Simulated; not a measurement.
Computed results, one entry a study.

## Free surface of liquid mixture of dimethylformamide and H2O at 300 K (90 atoms): cost and accuracy of settings

The cell holds 90 atoms: 18 C, 6 N, 12 O and 54 H. Cell: a = 9.662 Å, b = 9.662 Å, c = 22.139 Å, α = 90.0°, β = 90.0°, γ = 90.0°. 6 dimethylformamide, 6 H2O placed at random, at 0.959 g/cm^3, as a film with 12 A of vacuum; overlaps pushed apart, then 10 ps at 340 K with MMFF94 bonds, angles, torsions, charges and radii (Halgren, J. Comput. Chem. 17, 490 (1996)) in harmonic and 12-6 forms; SPC/E water (Berendsen, Grigera and Straatsma, J. Phys. Chem. 91, 6269 (1987)). Snapshot after 20 ps at 300 K and fixed volume. Vacuum lies along c.

- method: Kohn-Sham DFT, PBE+D4, PAW (set soft_2), plane waves (and 5 further levels or steps)
- program: unnamed code
- settings of one run: cutoff 420 eV, 1×1×1 k-mesh, fixed occupations
- cost: 9 runs, 12 min in all on 4 threads of Arm Neoverse V1, shared host (the runs of this entry)
- notes: One k-point samples the zone, so gaps and level spacings can miss the band edges. The program’s warnings: xc potential rough in thin density. At 90 atoms the run with support functions medium takes roughly 7.1 times the time of plane waves (whose run also made extra analyses, so the like-for-like ratio is larger), in 16 SCF cycles against 10. In the reference run: filled and empty levels are parted by 4.13 eV (at Γ alone); a semilocal functional tends to put such gaps too low. Beside vacuum, support functions can miss their usual error bounds without a warning. Only the Γ point is sampled, in a cell whose shortest periodic width is 10 Å.
- free energy per atom: -161.0598 eV/atom
- r.m.s. force component: 0.8848 eV/Å
- spacing of highest filled and lowest empty level: 4.133 eV
- potential in mid-vacuum, over the Fermi level: 5.347 eV
- wall time of the 9 DFT runs: 12 min

No finished run tests a higher cutoff or a denser k-mesh on its own, so convergence there is open. Of the numerical variants, support functions medium (0.89 %) stays within 1 % of the reference; cutoff 300 eV (7.2 %) and cutoff 250 eV (23 %) lie over 1 %. Among the changes of functional, dispersion, potentials or spin set against this reference, functional HSE06+D4 moves the forces most, by 285 meV/Å r.m.s. (32 %).

[Hosts, paths, dates, database ids (printed as entryN), source tags and the programs' standing remarks are cut or masked in the printed files.]

[The MMFF94 radii named for the starting cell were scaled by 0.96; in molecules described by MMFF94, hydrogen bound to N, O or S took a small fixed 12-6 site in their place.]
